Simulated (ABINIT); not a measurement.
# A GW chain in ABINIT: AlP (F-43m), part 2 of 3

Wanted: ground state, empty states, screening and self-energy for AlP (F-43m).

ABINIT 10.8.3; PBE and many-body steps on it, plane waves. Known limits of the many-body steps: not at the basis limit; coarse k mesh.

So far. Step 2 (Ground state): The gap is indirect, with the least direct gap 1.64 eV higher.

## 3. Bands along the symmetry lines

Level of this step: DFT, PBE, plane waves, norm-conserving pseudopotentials (ABINIT).

The cheap functional maps the bands first; the places of the edges decide which points the dearer methods must see.

File run.abi:

```
acell 3*1.0 Angstrom
rprim 
  -0.000000000000 2.736483713000 2.736483713000
  2.736483713000 -0.000000000000 2.736483713000
  2.736483713000 2.736483713000 -0.000000000000
ntypat 2
znucl 13 15
natom 2
typat 1 2
xred 
  0.000000000000 0.000000000000 0.000000000000
  0.750000000000 0.750000000000 0.750000000000
pp_dirpath "pseudos"
pseudos "Al.upf, P.upf"
ecut 18
iscf -2
irdden 1
kptopt 0
nkpt 50
kpt 
  0.00000000 0.00000000 0.00000000
  -0.06250000 -0.06250000 0.00000000
  -0.12500000 -0.12500000 0.00000000
  -0.18750000 -0.18750000 0.00000000
  -0.25000000 -0.25000000 0.00000000
  -0.31250000 -0.31250000 0.00000000
  -0.37500000 -0.37500000 0.00000000
  -0.43750000 -0.43750000 0.00000000
  -0.50000000 -0.50000000 0.00000000
  -0.48437500 -0.48437500 0.03125000
  -0.46875000 -0.46875000 0.06250000
  -0.45312500 -0.45312500 0.09375000
  -0.43750000 -0.43750000 0.12500000
  -0.42187500 -0.42187500 0.15625000
  -0.40625000 -0.40625000 0.18750000
  -0.39062500 -0.39062500 0.21875000
  -0.37500000 -0.37500000 0.25000000
  -0.37500000 0.00000000 0.37500000
  -0.32812500 0.00000000 0.32812500
  -0.28125000 0.00000000 0.28125000
  -0.23437500 0.00000000 0.23437500
  -0.18750000 0.00000000 0.18750000
  -0.14062500 0.00000000 0.14062500
  -0.09375000 0.00000000 0.09375000
  -0.04687500 0.00000000 0.04687500
  0.00000000 0.00000000 0.00000000
  0.00000000 0.00000000 0.06250000
  0.00000000 0.00000000 0.12500000
  0.00000000 0.00000000 0.18750000
  0.00000000 0.00000000 0.25000000
  0.00000000 0.00000000 0.31250000
  0.00000000 0.00000000 0.37500000
  0.00000000 0.00000000 0.43750000
  0.00000000 0.00000000 0.50000000
  -0.06250000 -0.03125000 0.46875000
  -0.12500000 -0.06250000 0.43750000
  -0.18750000 -0.09375000 0.40625000
  -0.25000000 -0.12500000 0.37500000
  -0.31250000 -0.15625000 0.34375000
  -0.37500000 -0.18750000 0.31250000
  -0.43750000 -0.21875000 0.28125000
  -0.50000000 -0.25000000 0.25000000
  -0.50000000 -0.28125000 0.21875000
  -0.50000000 -0.31250000 0.18750000
  -0.50000000 -0.34375000 0.15625000
  -0.50000000 -0.37500000 0.12500000
  -0.50000000 -0.40625000 0.09375000
  -0.50000000 -0.43750000 0.06250000
  -0.50000000 -0.46875000 0.03125000
  -0.50000000 -0.50000000 0.00000000
istwfk *1
nband 11
nbdbuf 2
tolwfr 1e-08
nstep 40
prtwf 0
prtvol 0
indata_prefix "in"
outdata_prefix "out"
tmpdata_prefix "tmp"
```

Run with:

```
$ OMP_NUM_THREADS=1 mpirun -n 4 abinit run.abi > log
```

Numbers of over 12 decimals in the logs are rounded to 6 here.

The program printed:

```text
.Version 10.8.3 of ABINIT. v10.8.2 released Aug 2026.

 Symmetries : space group F-4 3 m (#216); Bravais cF (face-center cubic)
[... echo of the input left out ...]
== DATASET  1 ==================================================================
-   mpi_nproc: 4, omp_nthreads: 1 (-1 if OMP is not activated)

--- !DatasetInfo
iteration_state: {dtset: 1, }
dimensions: {natom: 2, nkpt: 50, mband: 11, nsppol: 1, nspinor: 1, nspden: 1, mpw: 1036, }
cutoff_energies: {ecut:  18.0, pawecutdg:  -1.0, }
electrons: {nelect:   8.00000000E+00, charge:   0.00000000E+00, occopt:   1.00000000E+00, tsmear:   1.00000000E-02, }

 Real(R)+Recip(G) space primitive vectors, cartesian coordinates (Bohr,Bohr^-1):
 R(1)=  0.0000000  5.1712048  5.1712048  G(1)= -0.0966893  0.0966893  0.0966893
 R(2)=  5.1712048  0.0000000  5.1712048  G(2)=  0.0966893 -0.0966893  0.0966893
 R(3)=  5.1712048  5.1712048  0.0000000  G(3)=  0.0966893  0.0966893 -0.0966893
 Unit cell volume ucvol=  2.7657008E+02 bohr^3
 Angles (23,13,12)=  6.00000000E+01  6.00000000E+01  6.00000000E+01 degrees

 getcut: wavevector=  0.0000  0.0000  0.0000  ngfft=  30  30  30
         ecut(hartree)=     18.000   => boxcut(ratio)=   2.15028

--- Pseudopotential description ------------------------------------------------
- Al Generated using ONCVPSP code by D. R. Hamann
- 13.00000   3.00000  171031                  znucl, zion, pspdat
12 -101130 2 -1 1876                          pspcod,pspxc,lmax,lloc,mmax
     nproj     2     2     2
  pspatm : epsatm=    4.08140545
         --- l  ekb(1:nproj) -->
             0    5.126667    0.728291
             1    7.287548    0.832437
             2   -2.770497   -0.637722
 pspatm: atomic psp has been read  and splines computed

- P Generated using ONCVPSP code by D. R. Hamann
- 15.00000   5.00000  171031                  znucl, zion, pspdat
12 -101130 2 -1 1298                          pspcod,pspxc,lmax,lloc,mmax
     nproj     2     2     2
  pspatm : epsatm=    8.05910421
         --- l  ekb(1:nproj) -->
[...]
pspatm: atomic psp has been read  and splines computed

--------------------------------------------------------------------------------

================================================================================
 prteigrs : about to open file out_EIG
 Non-SCF case, kpt    1 (  0.00000  0.00000  0.00000), residuals and eigenvalues=
  1.41E-09  2.68E-09  3.92E-09  5.37E-09  3.60E-09  3.21E-09  4.69E-09  2.37E-09
[...]
-2.8277E-01  1.3870E-01  1.3870E-01  1.3870E-01  2.5714E-01  3.0584E-01
  3.0584E-01  3.0584E-01  4.6234E-01  4.6234E-01  5.1521E-01
 Non-SCF case, kpt    2 ( -0.06250 -0.06250  0.00000), residuals and eigenvalues=
  7.49E-10  2.88E-09  2.53E-09  6.08E-09  8.76E-09  4.61E-09  2.78E-09  4.24E-09
[...]
-2.8065E-01  1.2581E-01  1.3376E-01  1.3376E-01  2.7077E-01  2.9941E-01
[...]
1.52E-09  2.18E-09  1.82E-09  9.28E-09  9.66E-09  4.26E-09  8.34E-09  9.05E-09
[...]
-2.7438E-01  9.7695E-02  1.2148E-01  1.2148E-01  2.8341E-01  2.9768E-01
  3.3451E-01  3.3451E-01  4.1151E-01  4.7309E-01  5.5477E-01
[...]
Non-SCF case, kpt   49 ( -0.50000 -0.46875  0.03125), residuals and eigenvalues=
[...]
-1.9761E-01 -5.5097E-02  6.0245E-02  6.0589E-02  1.9989E-01  2.3245E-01
  5.3294E-01  5.4029E-01  5.5775E-01  5.7783E-01  6.0176E-01
 Non-SCF case, kpt   50 ( -0.50000 -0.50000  0.00000), residuals and eigenvalues=
[...]
-1.9768E-01 -5.5507E-02  6.1870E-02  6.1870E-02  1.9704E-01  2.2954E-01
  5.4267E-01  5.4267E-01  5.7828E-01  5.8022E-01  5.8022E-01

--- !ResultsGS
iteration_state: {dtset: 1, }
comment   : Summary of ground state results
lattice_vectors:
- [ -0.0000000,   5.1712048,   5.1712048, ]
- [  5.1712048,  -0.0000000,   5.1712048, ]
- [  5.1712048,   5.1712048,  -0.0000000, ]
lattice_lengths: [   7.31319,    7.31319,    7.31319, ]
lattice_angles: [ 60.000,  60.000,  60.000, ] # degrees, (23, 13, 12)
lattice_volume:   2.7657008E+02
convergence: {deltae:  0.000E+00, res2:  0.000E+00, residm:  9.996E-09, diffor:  0.000E+00, }
etotal    :  -9.28831606E+00
entropy   :   0.00000000E+00
fermie    :   1.38700352E-01
cartesian_stress_tensor: null
pressure_GPa: null
xred      :
- [  0.0000E+00,   0.0000E+00,   0.0000E+00, Al]
- [  7.5000E-01,   7.5000E-01,   7.5000E-01,  P]
cartesian_forces: null
force_length_stats: {min: null, max: null, mean: null, }

 Integrated electronic density in atomic spheres:
 ------------------------------------------------
 Atom  Sphere_radius  Integrated_density
[...]
================================================================================

 ----iterations are completed or convergence reached----

 Mean square residual over all n,k,spin=   52.035E-10; max=  99.960E-10
 reduced coordinates (array xred) for    2 atoms
[...]
cartesian coordinates (angstrom) at end:
    1      0.000000     0.000000     0.000000
    2      4.104726     4.104726     4.104726
 length scales=  1.889726125908  1.889726125908  1.889726125908 bohr
              =  1.000000000000  1.000000000000  1.000000000000 angstroms
 prteigrs : about to open file out_EIG
 Eigenvalues (hartree) for nkpt=  50  k points:
 kpt#   1, nband= 11, wtk=  1.00000, kpt=  0.0000  0.0000  0.0000 (reduced coord)
[...]
kpt#   2, nband= 11, wtk=  1.00000, kpt= -0.0625 -0.0625  0.0000 (reduced coord)
[...]
kpt#   3, nband= 11, wtk=  1.00000, kpt= -0.1250 -0.1250  0.0000 (reduced coord)
[...]
kpt#  49, nband= 11, wtk=  1.00000, kpt= -0.5000 -0.4687  0.0313 (reduced coord)
  -0.19761   -0.05510    0.06024    0.06059    0.19989    0.23245    0.53294    0.54029
   0.55775    0.57783    0.60176
 kpt#  50, nband= 11, wtk=  1.00000, kpt= -0.5000 -0.5000  0.0000 (reduced coord)
  -0.19768   -0.05551    0.06187    0.06187    0.19704    0.22954    0.54267    0.54267
   0.57828    0.58022    0.58022

== END DATASET(S) ==============================================================
================================================================================

 -outvars: echo values of variables after computation  --------
            nband          11
             nkpt          50
          spgroup         216
 [... the other variables as echoed above ...]

 Calculation completed.
```

The job ended after 8.5 s (4 MPI ranks of Intel Xeon Platinum 8259CL at 2.50GHz (Skylake/Cascade Lake), shared host; peak memory 0.26 GiB; 33 s of CPU time).

Numbers from this step:

```
gap                        : 1.588 eV
k of the valence top       : 0, 0, 0
k of the conduction bottom : -0.5, -0.5, 0
least direct gap           : 3.223 eV
```

The gap is 1.588 eV, as in the run before at this level.

The electronic bands at the labelled points (eV, zero at the top of the highest filled band; v1 is the highest filled band, c1 the lowest empty one):

| point | v4 | v3 | v2 | v1 | c1 | c2 | c3 | c4 |
| --- | --- | --- | --- | --- | --- | --- | --- | --- |
| Γ | -11.47 | 0.00 | 0.00 | 0.00 | 3.22 | 4.55 | 4.55 | 4.55 |
| halfway | -10.59 | -2.89 | -1.28 | -1.28 | 2.86 | 4.07 | 7.05 | 7.05 |
| X | -9.15 | -5.28 | -2.09 | -2.09 | 1.59 | 2.47 | 10.99 | 10.99 |
| halfway | -9.14 | -5.20 | -2.66 | -2.00 | 1.96 | 3.20 | 9.91 | 10.24 |
| U | -9.18 | -5.00 | -3.39 | -1.72 | 2.44 | 5.10 | 8.42 | 8.69 |
| jump to K | -9.18 | -5.00 | -3.39 | -1.72 | 2.44 | 5.10 | 8.42 | 8.69 |
| halfway | -10.51 | -3.42 | -1.93 | -0.42 | 4.26 | 5.24 | 5.48 | 6.16 |
| Γ | -11.47 | 0.00 | 0.00 | 0.00 | 3.22 | 4.55 | 4.55 | 4.55 |
| halfway | -10.82 | -3.16 | -0.44 | -0.44 | 3.29 | 5.13 | 5.13 | 6.88 |
| L | -9.81 | -5.50 | -0.76 | -0.76 | 2.78 | 4.81 | 4.81 | 8.25 |
| halfway | -9.50 | -5.14 | -2.58 | -1.47 | 3.94 | 4.52 | 6.86 | 7.67 |
| W | -9.10 | -4.90 | -3.15 | -2.79 | 4.32 | 5.90 | 6.14 | 6.35 |
| halfway | -9.13 | -5.12 | -2.63 | -2.49 | 2.66 | 3.58 | 8.61 | 8.98 |
| X | -9.15 | -5.28 | -2.09 | -2.09 | 1.59 | 2.47 | 10.99 | 10.99 |

The electronic bands as a text plot (rows in eV, shown from -8.0 to 7.1 only):

```
    6.8 |    +++            ++              +         ++++ +
    6.2 |    +             +  +++++        +         +   ++
    5.6 |  ++                 +++  ++               +    + +
    4.9 | +  +            +     ++++++  ++++++++++++   ++   +
    4.3 |++++ ++         +      +++++++++           ++++++++
    3.7 | ++++  ++      +   ++++     +  ++++        +++     ++
    3.0 |+    ++  +    +   +          ++    ++++++++          ++
    2.4 |       ++ ++++  ++                                  ++ +
    1.8 |         +++++++                                      ++
    1.1 |
    0.5 |
   -0.1 |**                     ************
   -0.7 |  ***                **   ***      *********
   -1.4 |  ** ****         ***   ****    **         ***
   -2.0 |    *    *********     *          *         * **      **
   -2.6 |     **       **     ** **                   *  ******
   -3.3 |                *****  *           *          ******
   -3.9 |       **            **             **
   -4.5 |         *         **                 *
   -5.2 |          *********                    * ***************
   -5.8 |                                        *
   -6.4 |
   -7.1 |
   -7.7 |
         Γ           X  U|K            Γ         L        W     X
```

## 4. Empty states on the mesh, 4×4×4 mesh, 315 bands

The sums over transitions need many empty states on a uniform mesh; this step solves for them.

File run.abi:

```
acell 3*1.0 Angstrom
rprim 
  -0.000000000000 2.736483713000 2.736483713000
  2.736483713000 -0.000000000000 2.736483713000
  2.736483713000 2.736483713000 -0.000000000000
ntypat 2
znucl 13 15
natom 2
typat 1 2
xred 
  0.000000000000 0.000000000000 0.000000000000
  0.750000000000 0.750000000000 0.750000000000
pp_dirpath "pseudos"
pseudos "Al.upf, P.upf"
ecut 18
ngkpt 4 4 4
nshiftk 1
shiftk 0 0 0
kptopt 1
chksymbreak 0
irdden 1
istwfk *1
nband 315
prtvol 0
optdriver 6
gwr_task "HDIAGO"
paral_kgb 0
occopt 1
indata_prefix "in"
outdata_prefix "out"
tmpdata_prefix "tmp"
```

The program printed:

```text
[banner, memory and clock lines left out]
.Version 10.8.3 of ABINIT. v10.8.2 released Aug 2026.

 Symmetries : space group F-4 3 m (#216); Bravais cF (face-center cubic)
[... echo of the input left out ...]
== DATASET  1 ==================================================================
-   mpi_nproc: 4, omp_nthreads: 1 (-1 if OMP is not activated)

--- !DatasetInfo
iteration_state: {dtset: 1, }
dimensions: {natom: 2, nkpt: 8, mband: 315, nsppol: 1, nspinor: 1, nspden: 1, mpw: 1036, }
cutoff_energies: {ecut:  18.0, pawecutdg:  -1.0, }
electrons: {nelect:   8.00000000E+00, charge:   0.00000000E+00, occopt:   1.00000000E+00, tsmear:   1.00000000E-02, }

.Using double precision arithmetic; gwpc =  8

- Reading GS density from: in_DEN

--- Pseudopotential description ------------------------------------------------
- Al Generated using ONCVPSP code by D. R. Hamann
- 13.00000   3.00000  171031                  znucl, zion, pspdat
12 -101130 2 -1 1876                          pspcod,pspxc,lmax,lloc,mmax
     nproj     2     2     2
  pspatm : epsatm=    4.08140545
         --- l  ekb(1:nproj) -->
             0    5.126667    0.728291
             1    7.287548    0.832437
             2   -2.770497   -0.637722
 pspatm: atomic psp has been read  and splines computed

- P Generated using ONCVPSP code by D. R. Hamann
- 15.00000   5.00000  171031                  znucl, zion, pspdat
12 -101130 2 -1 1298                          pspcod,pspxc,lmax,lloc,mmax
     nproj     2     2     2
  pspatm : epsatm=    8.05910421
         --- l  ekb(1:nproj) -->
             0    6.598722    1.052341
             1    3.369366    0.884600
             2   -3.154982   -0.827415
 pspatm: atomic psp has been read  and splines computed

   9.71240773E+01                                ecore*ucvol(ha*bohr**3)

 Total charge density [el/Bohr^3]
)     Maximum=    1.2301E-01  at reduced coord.    0.8000    0.8333    0.8333
)     Minimum=    1.5262E-03  at reduced coord.    0.0000    0.0000    0.0000
   Integrated=    8.0000E+00

 === KS gaps after direct diagonalization ===
 Indirect band gap semiconductor
 Fundamental gap:     1.587 (eV)
   VBM:     3.774 (eV) at k: [ 0.0000E+00,  0.0000E+00,  0.0000E+00]
   CBM:     5.362 (eV) at k: [ 5.0000E-01,  5.0000E-01,  0.0000E+00]
 Direct gap:         3.223 (eV) at k: [ 0.0000E+00,  0.0000E+00,  0.0000E+00]

== END DATASET(S) ==============================================================

 -outvars: echo values of variables after computation  --------
           etotal      0.0000000000E+00
            nband         315
             nkpt           8
          spgroup         216
 [... the other variables as echoed above ...]

 Calculation completed.
```

Run time: 9.1 s. Hardware: 4 MPI ranks; peak memory 0.4 GiB.

This step gave:

| Quantity | Value |
| --- | --- |
| gap | 1.587 eV |
| k of the valence top | 0, 0, 0 |
| k of the conduction bottom | 0.5, 0.5, 0 |
| least direct gap | 3.223 eV |
| k points computed | 8 |
| lowest point of the top converged band, above the valence top | 203.1023 eV |

On this mesh the gap is 1.587 eV.

## 5. Screening, 4×4×4 mesh, 307 bands, screening to 261.2 eV

The RPA dielectric matrix is built and inverted for each q.

This step: RPA screening on PBE, plane waves, norm-conserving pseudopotentials.

run.abi: that of step 4 with these lines changed.

```diff
@@ -20,10 +20,11 @@
 chksymbreak 0
-irdden 1
 istwfk *1
-nband 315
-prtvol 0
-optdriver 6
-gwr_task "HDIAGO"
-paral_kgb 0
 occopt 1
+irdwfk 1
+optdriver 3
+nband 307
+ecuteps 9.6
+inclvkb 2
+awtr 1
+symchi 1
 indata_prefix "in"
```

The program printed:

```text
.Version 10.8.3 of ABINIT. v10.8.2 released Aug 2026.

 Symmetries : space group F-4 3 m (#216); Bravais cF (face-center cubic)
[... echo of the input left out ...]
== DATASET  1 ==================================================================
-   mpi_nproc: 4, omp_nthreads: 1 (-1 if OMP is not activated)

--- !DatasetInfo
iteration_state: {dtset: 1, }
dimensions: {natom: 2, nkpt: 8, mband: 307, nsppol: 1, nspinor: 1, nspden: 1, mpw: 1036, }
cutoff_energies: {ecut:  18.0, pawecutdg:  -1.0, }
electrons: {nelect:   8.00000000E+00, charge:   0.00000000E+00, occopt:   1.00000000E+00, tsmear:   1.00000000E-02, }

 SCREENING: Calculation of the susceptibility and dielectric matrices

 Based on a program developped by R.W. Godby, V. Olevano, G. Onida, and L. Reining.
 Incorporated in ABINIT by V. Olevano, G.-M. Rignanese, and M. Torrent.
.Using double precision arithmetic ; gwpc =  8

[... cell and pseudopotentials left out ...]
--------------------------------------------------------------------------------

 ==== K-mesh for the wavefunctions ====
 Number of points in the irreducible wedge :     8
[... list of points left out ...]
 Together with 24 symmetry operations and time-reversal symmetry
 yields    64 points in the full Brillouin Zone.

 ==== Q-mesh for the screening function ====
 Number of points in the irreducible wedge :     8
[... list of points left out ...]
 Together with 24 symmetry operations and time-reversal symmetry
 yields    64 points in the full Brillouin Zone.

 setmesh: FFT mesh size selected  =    25x   25x   25
          total number of points  =        15625

 vcoul_init : cutoff-mode = AUXILIARY_FUNCTION
 q-points for optical limit:   1
     1)      0.000010    0.000020    0.000030

- screening: taking advantage of time-reversal symmetry
- Maximum band index for partially occupied states nbvw = 4
- Remaining bands to be divided among processors   nbcw = 303
- Number of bands treated by each node ~75

 Number of electrons calculated from density =    8.0000; Expected =    8.0000
 average of density, n =  0.028926
 r_s =    2.0209
 omega_plasma =   16.4058 [eV]

 calculating chi0 at frequencies [eV] :
  1    0.000000E+00    0.000000E+00
  2    0.000000E+00    1.640582E+01

--------------------------------------------------------------------------------
  q-point number  1        q = ( 0.000000, 0.000000, 0.000000) [r.l.u.]
--------------------------------------------------------------------------------
[... chi0 elements left out ...]
 For q-point:  0.000010 0.000020 0.000030
  dielectric constant =  10.7345
  dielectric constant without local fields =  12.2239

  Average fulfillment of the sum rule on Im[epsilon] for q-point    1 :     94.76  [%]
[... wings left out ...]
  q-point number  2        q = ( 0.250000, 0.000000, 0.000000) [r.l.u.]
--------------------------------------------------------------------------------
[... chi0 elements left out ...]
  Average fulfillment of the sum rule on Im[epsilon] for q-point    2 :     95.00  [%]

 [... 6 further q-points ...]
```

It took 84 s on 4 MPI ranks; peak memory 1 GiB; 5.6 min of CPU time.

Numbers from this step:

| Quantity | Value |
| --- | --- |
| ε∞ with local fields, on this mesh, along the program's q direction | 10.73 |
| the same without local fields | 12.22 |
| plasma frequency | 16.41 eV |
| plane waves in the screening matrix | 411 |

Local fields lower ε∞ by 12 %. On a Γ-centred mesh this coarse the value itself is usually too large, while a short band sum pulls it down.

(Part 2 of 3 ends here.)

[Paths, hosts, dates, memory and timing lines, banners, echoed tables and standing remarks are left out of the program output.]

[Logs are printed without paths, hosts, clocks, repeated set-up lines and the standing remarks that a program may print on its own settings, such as how far it seeks lower states.]

[Runs of the session that timed out or met a known fault of the program may be left out.]

[Hosts, paths, dates, database ids (printed as entryN), source tags and the programs' standing remarks are cut or masked in the printed files.]

[G0W0 gaps are taken among the corrected bands and points alone; a level outside them can change the order at an edge.]

[Where the unnamed code stands beside ABINIT at settings called matched, ABINIT's density can come from a denser mesh and the files from another edition; pairs whose starting gaps differed by over 0.03 eV were left out, so agreement reads better than it is.]
